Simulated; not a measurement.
# MgO under biaxial strain, [001] free, part 2 of 3

How do the gap, the valleys and the masses of MgO change in a film strained to its substrate, grown along [001]? The cell was relaxed beforehand at this level; its volume lies 3.4 % under that of the starting entry.

DFT r2SCAN, scalar-relativistic, plane waves, PAW; PAW set soft_1.

So far, gap on the ground-state mesh (eV): step 2 (tighter thresholds) 4.07; step 4 (band edges, strain +0 %) 4.07; step 6 (band edges, strain -0.5 %) 4.18; step 8 (band edges, strain +0.5 %) 3.96.

**10. Band edges, strain -1 %**

Contents of input.yaml:

```yaml
crystal:
  lattice:
    - [2.8748622808, -2.824e-07, 0.0]
    - [-1.4374308958, 2.4897039087, 0.0]
    - [0.0, 0.0, 2.6483317847]
  atoms:
    - { symbol: Mg, position: [0.0, 0.0, 0.0] }
    - { symbol: O, position: [0.3333333333, 0.6666666667, 0.5] }
kpoints:
  mp_grid: { grid: [9, 9, 8] }
hamiltonian:
  xc: r2scan
  pseudopotentials: { kind: paw, paw: { folder: soft_1 } }
scf:
  occupations: { method: gaussian, width: 0.01 }
  n_extra_bands: 8
output:
  eigenvalues: true
  eigenstates:
    kpoints:
      - [0.0, 0.0, 0.0]
      - [0.003660388, -0.001830194, 0.0]
      - [0.0, 0.003169989, 0.0]
      - [0.0, 0.0, 0.003371961]
      - [0.002588285, 0.000947379, 0.0]
      - [0.002588286, -0.003535664, 0.0]
      - [0.002588285, -0.001294142, 0.002384336]
      - [0.002588285, -0.001294142, -0.002384336]
      [... 151 more points cut here ...]
basis:
  ecutwfc: 600.0
checkpoint:
  read: start.run
  write: ck
  compress: false
  write_wavefunctions: false
  write_every: 100000
```

Started as:

```sh
$ dft run input.yaml --threads 4 --pin off --max-ram 9216MiB --backend cpu --events-out ev --progress --plain --runs-dir out
```

Numbers of over 12 decimals in the logs are rounded to 6 here.

The program printed:

```text
[...]
Crystal: 2 atoms, lattice volume = 18.956 Å³
Basis set: ecut = 600 eV, 635 PW (Γ), exchange–correlation on 96×96×96 points (64 copies of the dense FFT grid, shifted against one another)
Bands: 16, of which v1, the nominal top of the filled ones, is band 8 counted from 1 (7 counted from 0)
Symmetry: 12 space group operations
[...]
k-points: 60 of 648 (time reversal used)
[...]
--- Band table (eV; the first three rows and the last of 60) ---
  k-point 0: bands = [... 4 lower, -10.5171, 7.5588, 7.5588, 7.6533, 12.3828, 21.2035, 25.4072, 25.4072, ... 4 higher]
  k-point 1: bands = [... 4 lower, -10.3668, 6.5783, 7.6316, 7.6316, 13.2140, 21.4002, 25.5910, 25.5910, ... 4 higher]
  k-point 2: bands = [... 4 lower, -9.9774, 4.6675, 7.8129, 7.8129, 14.7276, 21.2264, 26.1106, 26.1106, ... 4 higher]
  k-point 59: bands = [... 4 lower, -8.4739, 4.4110, 5.4507, 5.5279, 15.4083, 20.3472, 23.5823, 24.5498, ... 4 higher]
[key lines of the parts left out:]
SCF converged after 2 iterations
Free energy (F): -2497.578785 eV
Fermi energy:    10.237603 eV
```

The job ended after 2.4 s (4 threads of Intel Xeon Platinum 8259CL at 2.50GHz (Skylake/Cascade Lake), shared host; peak memory 0.4 GiB; 8.5 s of CPU time).

Principal masses from central differences at 0.008 and 0.03 1/Å; none where several bands meet, where no mass tensor could be fitted or where the gap at the point is too small for a parabola. Band extrema:

```csv
band,point,k1,k2,k3,valleys in the zone,degeneracy,E - E_VBM (eV),direct gap there (eV),m1 (m_e),m2 (m_e),m3 (m_e),DOS mass of one valley (m_e),conductivity mass (m_e),non-parabolicity (1/eV)
conduction,Γ,0,0,0,1,1,4.29,4.729,0.319,0.35,0.35,0.339,0.339,-
valence,K,0.3333,0.3333,0,2,1,0,9.684,0.463,11.5,11.5,3.94,1.29,-
valence,A,0,0,0.5,1,2,-0.0083,9.88,-,-,-,-,-,-
```

The gap is 4.290 eV, +220 meV against the first member of the series.

**11. Cell, strain +1 %**

The cell differs from the one that the last finished run ended in (a 2.875 → 2.933 Å, b 2.875 → 2.933 Å; other edges change by under 0.2 %).

input.yaml, the sections that differ from step 10:

```yaml
crystal:
  lattice:
    - [2.9329403067, -2.881e-07, 0.0]
    - [-1.4664699038, 2.5400009574, 0.0]
    - [0.0, 0.0, 2.6533320865]
  atoms:
    - { symbol: Mg, position: [0.0, 0.0, 0.0] }
    - { symbol: O, position: [0.3333333333, 0.6666666667, 0.5] }
scf:
  occupations: { method: gaussian, width: 0.02 }
output:
  forces: true
  stress: true
  eigenvalues: true
# kpoints, hamiltonian, basis: as in step 10
# checkpoint: removed
```

The program printed:

```text
[...]
Crystal: 2 atoms, lattice volume = 19.766 Å³
Basis set: ecut = 600 eV, 641 PW (Γ), exchange–correlation on 96×96×96 points (64 copies of the dense FFT grid, shifted against one another)
Bands: 12, of which v1, the nominal top of the filled ones, is band 8 counted from 1 (7 counted from 0)
Symmetry: 12 space group operations
[...]
k-points: 60 of 648 (time reversal used)
[...]
--- Band table (eV; the first three rows and the last of 60) ---
  k-point 0: bands = [... 4 lower, -10.8209, 6.9712, 6.9712, 7.3133, 11.5589, 20.6337, 24.2588, 24.2588]
  k-point 1: bands = [... 4 lower, -10.6752, 6.2451, 7.0463, 7.0463, 12.3702, 20.7804, 24.4597, 24.4597]
  k-point 2: bands = [... 4 lower, -10.2983, 4.3659, 7.2337, 7.2337, 13.8364, 20.4808, 25.0351, 25.0351]
  k-point 59: bands = [... 4 lower, -8.9155, 4.0292, 5.0882, 5.1139, 14.8797, 19.4156, 22.3824, 23.5649]
[key lines of the parts left out:]
SCF converged after 7 iterations
Free energy (F): -2497.578991 eV
Fermi energy:    9.633114 eV
P = ⅓ Tr σ = -2.8769 GPa (-28.769 kbar)
```

It took 1.4 s on 4 threads; peak memory 0.41 GiB; 4.5 s of CPU time.

With a free strain of +0.10 %, built into this cell, the stress on the free axis is gone.

**12. Band edges, strain +1 %**

input.yaml, the sections that differ from step 11:

```yaml
scf:
  occupations: { method: gaussian, width: 0.01 }
  n_extra_bands: 8
output:
  eigenvalues: true
  eigenstates:
    kpoints:
      - [0.0, 0.0, 0.0]
      - [0.003734336, -0.001867167, 0.0]
      - [0.0, 0.00323403, 0.0]
      - [0.0, 0.0, 0.003378327]
      - [0.002640574, 0.000966518, 0.0]
      - [0.002640574, -0.003607091, 0.0]
      - [0.002640574, -0.001320287, 0.002388838]
      - [0.002640574, -0.001320287, -0.002388838]
      [... 151 more points cut here ...]
checkpoint:
  read: start.run
  write: ck
  compress: false
  write_wavefunctions: false
  write_every: 100000
# crystal, kpoints, hamiltonian, basis: as in step 11
```

The program printed:

```text
[...]
Crystal: 2 atoms, lattice volume = 19.766 Å³
Basis set: ecut = 600 eV, 641 PW (Γ), exchange–correlation on 96×96×96 points (64 copies of the dense FFT grid, shifted against one another)
Bands: 16, of which v1, the nominal top of the filled ones, is band 8 counted from 1 (7 counted from 0)
Symmetry: 12 space group operations
[...]
k-points: 60 of 648 (time reversal used)
[...]
--- Band table (eV; the first three rows and the last of 60) ---
  k-point 0: bands = [... 4 lower, -10.8210, 6.9711, 6.9711, 7.3132, 11.5589, 20.6337, 24.2588, 24.2588, ... 4 higher]
  k-point 1: bands = [... 4 lower, -10.6753, 6.2450, 7.0462, 7.0462, 12.3702, 20.7804, 24.4597, 24.4597, ... 4 higher]
  k-point 2: bands = [... 4 lower, -10.2984, 4.3659, 7.2336, 7.2336, 13.8363, 20.4808, 25.0350, 25.0350, ... 4 higher]
  k-point 59: bands = [... 4 lower, -8.9156, 4.0291, 5.0881, 5.1139, 14.8797, 19.4156, 22.3823, 23.5648, ... 4 higher]
[key lines of the parts left out:]
SCF converged after 2 iterations
Free energy (F): -2497.578991 eV
Fermi energy:    9.633020 eV
```

Wall time 2.7 s (4 threads); peak memory 0.4 GiB; 9.5 s of CPU time.

Principal masses from central differences at 0.008 and 0.03 1/Å; none where several bands meet, where no mass tensor could be fitted or where the gap at the point is too small for a parabola. Band extrema:

```csv
band,point,k1,k2,k3,valleys in the zone,degeneracy,E - E_VBM (eV),direct gap there (eV),m1 (m_e),m2 (m_e),m3 (m_e),DOS mass of one valley (m_e),conductivity mass (m_e),non-parabolicity (1/eV)
conduction,Γ,0,0,0,1,1,3.852,4.246,0.321,0.33,0.33,0.327,0.327,-
valence,K,0.3333,0.3333,0,2,1,0,9.298,0.461,12.4,12.4,4.15,1.29,-
valence,A,0,0,0.5,1,2,-0.1926,9.418,-,-,-,-,-,-
```

The gap is 3.852 eV, -218 meV against the first member of the series.

**13. Cell, strain -1.5 %**

The cell differs from the one that the last finished run ended in (a 2.933 → 2.860 Å, b 2.933 → 2.860 Å, c 2.653 → 2.647 Å).

input.yaml, the sections that differ from step 12:

```yaml
crystal:
  lattice:
    - [2.8603427743, -2.81e-07, 0.0]
    - [-1.4301711438, 2.4771296466, 0.0]
    - [0.0, 0.0, 2.6473158418]
  atoms:
    - { symbol: Mg, position: [0.0, 0.0, 0.0] }
    - { symbol: O, position: [0.3333333333, 0.6666666667, 0.5] }
scf:
  occupations: { method: gaussian, width: 0.02 }
output:
  forces: true
  stress: true
  eigenvalues: true
# kpoints, hamiltonian, basis: as in step 12
# checkpoint: removed
```

The program printed:

```text
[...]
Crystal: 2 atoms, lattice volume = 18.757 Å³
Basis set: ecut = 600 eV, 611 PW (Γ), exchange–correlation on 96×96×96 points (64 copies of the dense FFT grid, shifted against one another)
Bands: 12, of which v1, the nominal top of the filled ones, is band 8 counted from 1 (7 counted from 0)
Symmetry: 12 space group operations
[...]
k-points: 60 of 648 (time reversal used)
[...]
--- Band table (eV; the first three rows and the last of 60) ---
  k-point 0: bands = [... 4 lower, -10.4383, 7.7126, 7.7126, 7.7400, 12.5921, 21.3515, 25.7031, 25.7031]
  k-point 1: bands = [... 4 lower, -10.2869, 6.6632, 7.7848, 7.7848, 13.4295, 21.5600, 25.8819, 25.8819]
  k-point 2: bands = [... 4 lower, -9.8945, 4.7451, 7.9645, 7.9645, 14.9561, 21.4181, 26.3862, 26.3862]
  k-point 59: bands = [... 4 lower, -8.3589, 4.5111, 5.5448, 5.6355, 15.5439, 20.5868, 23.8920, 24.8043]
[key lines of the parts left out:]
SCF converged after 7 iterations
Free energy (F): -2497.571688 eV
Fermi energy:    10.412629 eV
P = ⅓ Tr σ = 4.8125 GPa (48.125 kbar)
```

It took 1.3 s on 4 threads; peak memory 0.42 GiB; 4.2 s of CPU time.

With a free strain of -0.13 %, built into this cell, the stress on the free axis is gone.

**14. Band edges, strain -1.5 %**

input.yaml, the sections that differ from step 13:

```yaml
scf:
  occupations: { method: gaussian, width: 0.01 }
  n_extra_bands: 8
output:
  eigenvalues: true
  eigenstates:
    kpoints:
      - [0.0, 0.0, 0.0]
      - [0.003641902, -0.00182095, 0.0]
      - [0.0, 0.003153979, 0.0]
      - [0.0, 0.0, 0.003370667]
      - [0.002575213, 0.000942594, 0.0]
      - [0.002575214, -0.003517807, 0.0]
      - [0.002575213, -0.001287606, 0.002383422]
      - [0.002575213, -0.001287606, -0.002383422]
      [... 151 more points cut here ...]
checkpoint:
  read: start.run
  write: ck
  compress: false
  write_wavefunctions: false
  write_every: 100000
# crystal, kpoints, hamiltonian, basis: as in step 13
```

The program printed:

```text
[...]
Crystal: 2 atoms, lattice volume = 18.757 Å³
Basis set: ecut = 600 eV, 611 PW (Γ), exchange–correlation on 96×96×96 points (64 copies of the dense FFT grid, shifted against one another)
Bands: 16, of which v1, the nominal top of the filled ones, is band 8 counted from 1 (7 counted from 0)
Symmetry: 12 space group operations
[...]
k-points: 60 of 648 (time reversal used)
[...]
--- Band table (eV; the first three rows and the last of 60) ---
  k-point 0: bands = [... 4 lower, -10.4384, 7.7125, 7.7125, 7.7400, 12.5921, 21.3514, 25.7030, 25.7030, ... 4 higher]
  k-point 1: bands = [... 4 lower, -10.2870, 6.6632, 7.7847, 7.7847, 13.4294, 21.5599, 25.8819, 25.8819, ... 4 higher]
  k-point 2: bands = [... 4 lower, -9.8946, 4.7450, 7.9644, 7.9644, 14.9561, 21.4181, 26.3862, 26.3862, ... 4 higher]
  k-point 59: bands = [... 4 lower, -8.3590, 4.5110, 5.5447, 5.6354, 15.5439, 20.5868, 23.8920, 24.8043, ... 4 higher]
[key lines of the parts left out:]
SCF converged after 2 iterations
Free energy (F): -2497.571688 eV
Fermi energy:    10.412554 eV
```

Elapsed: 2.3 s, on 4 threads; peak memory 0.37 GiB; 8.2 s of CPU time.

Principal masses from central differences at 0.008 and 0.03 1/Å; none where several bands meet, where no mass tensor could be fitted or where the gap at the point is too small for a parabola. Band extrema:

```csv
band,point,k1,k2,k3,valleys in the zone,degeneracy,E - E_VBM (eV),direct gap there (eV),m1 (m_e),m2 (m_e),m3 (m_e),DOS mass of one valley (m_e),conductivity mass (m_e),non-parabolicity (1/eV)
conduction,Γ,0,0,0,1,1,4.359,4.852,0.318,0.357,0.357,0.343,0.343,-
valence,K,0.3333,0.3333,0,2,1,-0.0417,9.783,0.464,11.3,11.3,3.89,1.29,-
valence,A,0,0,0.5,1,2,0,9.999,-,-,-,-,-,-
```

The gap is 4.359 eV, +289 meV against the first member of the series.

**15. Cell, strain +1.5 %**

The cell differs from the one that the last finished run ended in (a 2.860 → 2.947 Å, b 2.860 → 2.947 Å, c 2.647 → 2.655 Å).

input.yaml, the sections that differ from step 14:

```yaml
crystal:
  lattice:
    - [2.9474598131, -2.896e-07, 0.0]
    - [-1.4737296558, 2.5525752196, 0.0]
    - [0.0, 0.0, 2.6547645933]
  atoms:
    - { symbol: Mg, position: [0.0, 0.0, 0.0] }
    - { symbol: O, position: [0.3333333333, 0.6666666667, 0.5] }
scf:
  occupations: { method: gaussian, width: 0.02 }
output:
  forces: true
  stress: true
  eigenvalues: true
# kpoints, hamiltonian, basis: as in step 14
# checkpoint: removed
```

The program printed:

```text
[...]
Crystal: 2 atoms, lattice volume = 19.973 Å³
Basis set: ecut = 600 eV, 653 PW (Γ), exchange–correlation on 96×96×96 points (64 copies of the dense FFT grid, shifted against one another)
Bands: 12, of which v1, the nominal top of the filled ones, is band 8 counted from 1 (7 counted from 0)
Symmetry: 12 space group operations
[...]
k-points: 60 of 648 (time reversal used)
[...]
--- Band table (eV; the first three rows and the last of 60) ---
  k-point 0: bands = [... 4 lower, -10.8942, 6.8309, 6.8309, 7.2302, 11.3570, 20.4962, 23.9801, 23.9801]
  k-point 1: bands = [... 4 lower, -10.7498, 6.1636, 6.9066, 6.9066, 12.1644, 20.6299, 24.1849, 24.1849]
  k-point 2: bands = [... 4 lower, -10.3760, 4.2928, 7.0953, 7.0953, 13.6198, 20.2997, 24.7729, 24.7729]
  k-point 59: bands = [... 4 lower, -9.0214, 3.9382, 5.0009, 5.0144, 14.7512, 19.1897, 22.0921, 23.3268]
[key lines of the parts left out:]
SCF converged after 7 iterations
Free energy (F): -2497.572447 eV
Fermi energy:    9.485407 eV
P = ⅓ Tr σ = -4.2153 GPa (-42.153 kbar)
```

Run time: 1.4 s. Hardware: 4 threads; peak memory 0.42 GiB; 4.5 s of CPU time.

With a free strain of +0.15 %, built into this cell, the stress on the free axis is gone.

**16. Band edges, strain +1.5 %**

input.yaml, the sections that differ from step 15:

```yaml
scf:
  occupations: { method: gaussian, width: 0.01 }
  n_extra_bands: 8
output:
  eigenvalues: true
  eigenstates:
    kpoints:
      - [0.0, 0.0, 0.0]
      - [0.003752822, -0.001876411, 0.0]
      - [0.0, 0.00325004, 0.0]
      - [0.0, 0.0, 0.003380151]
      - [0.002653646, 0.000971302, 0.0]
      - [0.002653646, -0.003624948, 0.0]
      - [0.002653646, -0.001326823, 0.002390128]
      - [0.002653646, -0.001326823, -0.002390128]
      [... 151 more points cut here ...]
checkpoint:
  read: start.run
  write: ck
  compress: false
  write_wavefunctions: false
  write_every: 100000
# crystal, kpoints, hamiltonian, basis: as in step 15
```

The program printed:

```text
[...]
Crystal: 2 atoms, lattice volume = 19.973 Å³
Basis set: ecut = 600 eV, 653 PW (Γ), exchange–correlation on 96×96×96 points (64 copies of the dense FFT grid, shifted against one another)
Bands: 16, of which v1, the nominal top of the filled ones, is band 8 counted from 1 (7 counted from 0)
Symmetry: 12 space group operations
[...]
k-points: 60 of 648 (time reversal used)
[...]
--- Band table (eV; the first three rows and the last of 60) ---
  k-point 0: bands = [... 4 lower, -10.8943, 6.8308, 6.8308, 7.2301, 11.3570, 20.4962, 23.9801, 23.9801, ... 4 higher]
  k-point 1: bands = [... 4 lower, -10.7499, 6.1635, 6.9064, 6.9064, 12.1643, 20.6299, 24.1849, 24.1849, ... 4 higher]
  k-point 2: bands = [... 4 lower, -10.3761, 4.2927, 7.0952, 7.0952, 13.6197, 20.2997, 24.7729, 24.7729, ... 4 higher]
  k-point 59: bands = [... 4 lower, -9.0216, 3.9382, 5.0008, 5.0144, 14.7512, 19.1897, 22.0920, 23.3267, ... 4 higher]
[key lines of the parts left out:]
SCF converged after 2 iterations
Free energy (F): -2497.572447 eV
Fermi energy:    9.485301 eV
```

Run time: 2.7 s. Hardware: 4 threads; peak memory 0.4 GiB.

Principal masses from central differences at 0.008 and 0.03 1/Å; none where several bands meet, where no mass tensor could be fitted or where the gap at the point is too small for a parabola. Band extrema:

```csv
band,point,k1,k2,k3,valleys in the zone,degeneracy,E - E_VBM (eV),direct gap there (eV),m1 (m_e),m2 (m_e),m3 (m_e),DOS mass of one valley (m_e),conductivity mass (m_e),non-parabolicity (1/eV)
conduction,Γ,0,0,0,1,1,3.743,4.127,0.321,0.326,0.326,0.324,0.324,-
valence,K,0.3333,0.3333,0,2,1,0,9.204,0.46,12.5,12.5,4.15,1.29,-
valence,A,0,0,0.5,1,2,-0.2351,9.306,-,-,-,-,-,-
```

The gap is 3.743 eV, -327 meV against the first member of the series.

**17. Cell, strain -2 %**

The cell differs from the one that the last finished run ended in (a 2.947 → 2.846 Å, b 2.947 → 2.846 Å, c 2.655 → 2.646 Å).

input.yaml, the sections that differ from step 16:

```yaml
crystal:
  lattice:
    - [2.8458232678, -2.796e-07, 0.0]
    - [-1.4229113918, 2.4645553844, 0.0]
    - [0.0, 0.0, 2.6464160854]
  atoms:
    - { symbol: Mg, position: [0.0, 0.0, 0.0] }
    - { symbol: O, position: [0.3333333333, 0.6666666667, 0.5] }
scf:
  occupations: { method: gaussian, width: 0.02 }
output:
  forces: true
  stress: true
  eigenvalues: true
# kpoints, hamiltonian, basis: as in step 16
# checkpoint: removed
```

The program printed:

```text
[...]
Crystal: 2 atoms, lattice volume = 18.561 Å³
Basis set: ecut = 600 eV, 611 PW (Γ), exchange–correlation on 96×96×96 points (64 copies of the dense FFT grid, shifted against one another)
Bands: 12, of which v1, the nominal top of the filled ones, is band 8 counted from 1 (7 counted from 0)
Symmetry: 12 space group operations
[...]
k-points: 60 of 648 (time reversal used)
[...]
--- Band table (eV; the first three rows and the last of 60) ---
  k-point 0: bands = [... 4 lower, -10.3587, 7.8272, 7.8691, 7.8691, 12.8024, 21.5019, 26.0022, 26.0022]
  k-point 1: bands = [... 4 lower, -10.2062, 6.7487, 7.9406, 7.9406, 13.6462, 21.7217, 26.1760, 26.1760]
  k-point 2: bands = [... 4 lower, -9.8107, 4.8234, 8.1187, 8.1187, 15.1866, 21.6119, 26.6645, 26.6645]
  k-point 59: bands = [... 4 lower, -8.2423, 4.6130, 5.6400, 5.7445, 15.6808, 20.8289, 24.2057, 25.0621]
[key lines of the parts left out:]
SCF converged after 7 iterations
Free energy (F): -2497.561588 eV
Fermi energy:    10.593539 eV
P = ⅓ Tr σ = 6.5630 GPa (65.630 kbar)
```

Elapsed: 1.3 s, on 4 threads; peak memory 0.42 GiB.

With a free strain of -0.16 %, built into this cell, the stress on the free axis is gone.

(Continued in part 3 of 3.)

[Launcher and loader lines and one remark on files are left out of these logs.]

[Logs are printed without paths, hosts, clocks, repeated set-up lines and the standing remarks that a program may print on its own settings, such as how far it seeks lower states.]

[Hosts, paths, dates, database ids (printed as entryN), source tags and the programs' standing remarks are cut or masked in the printed files.]
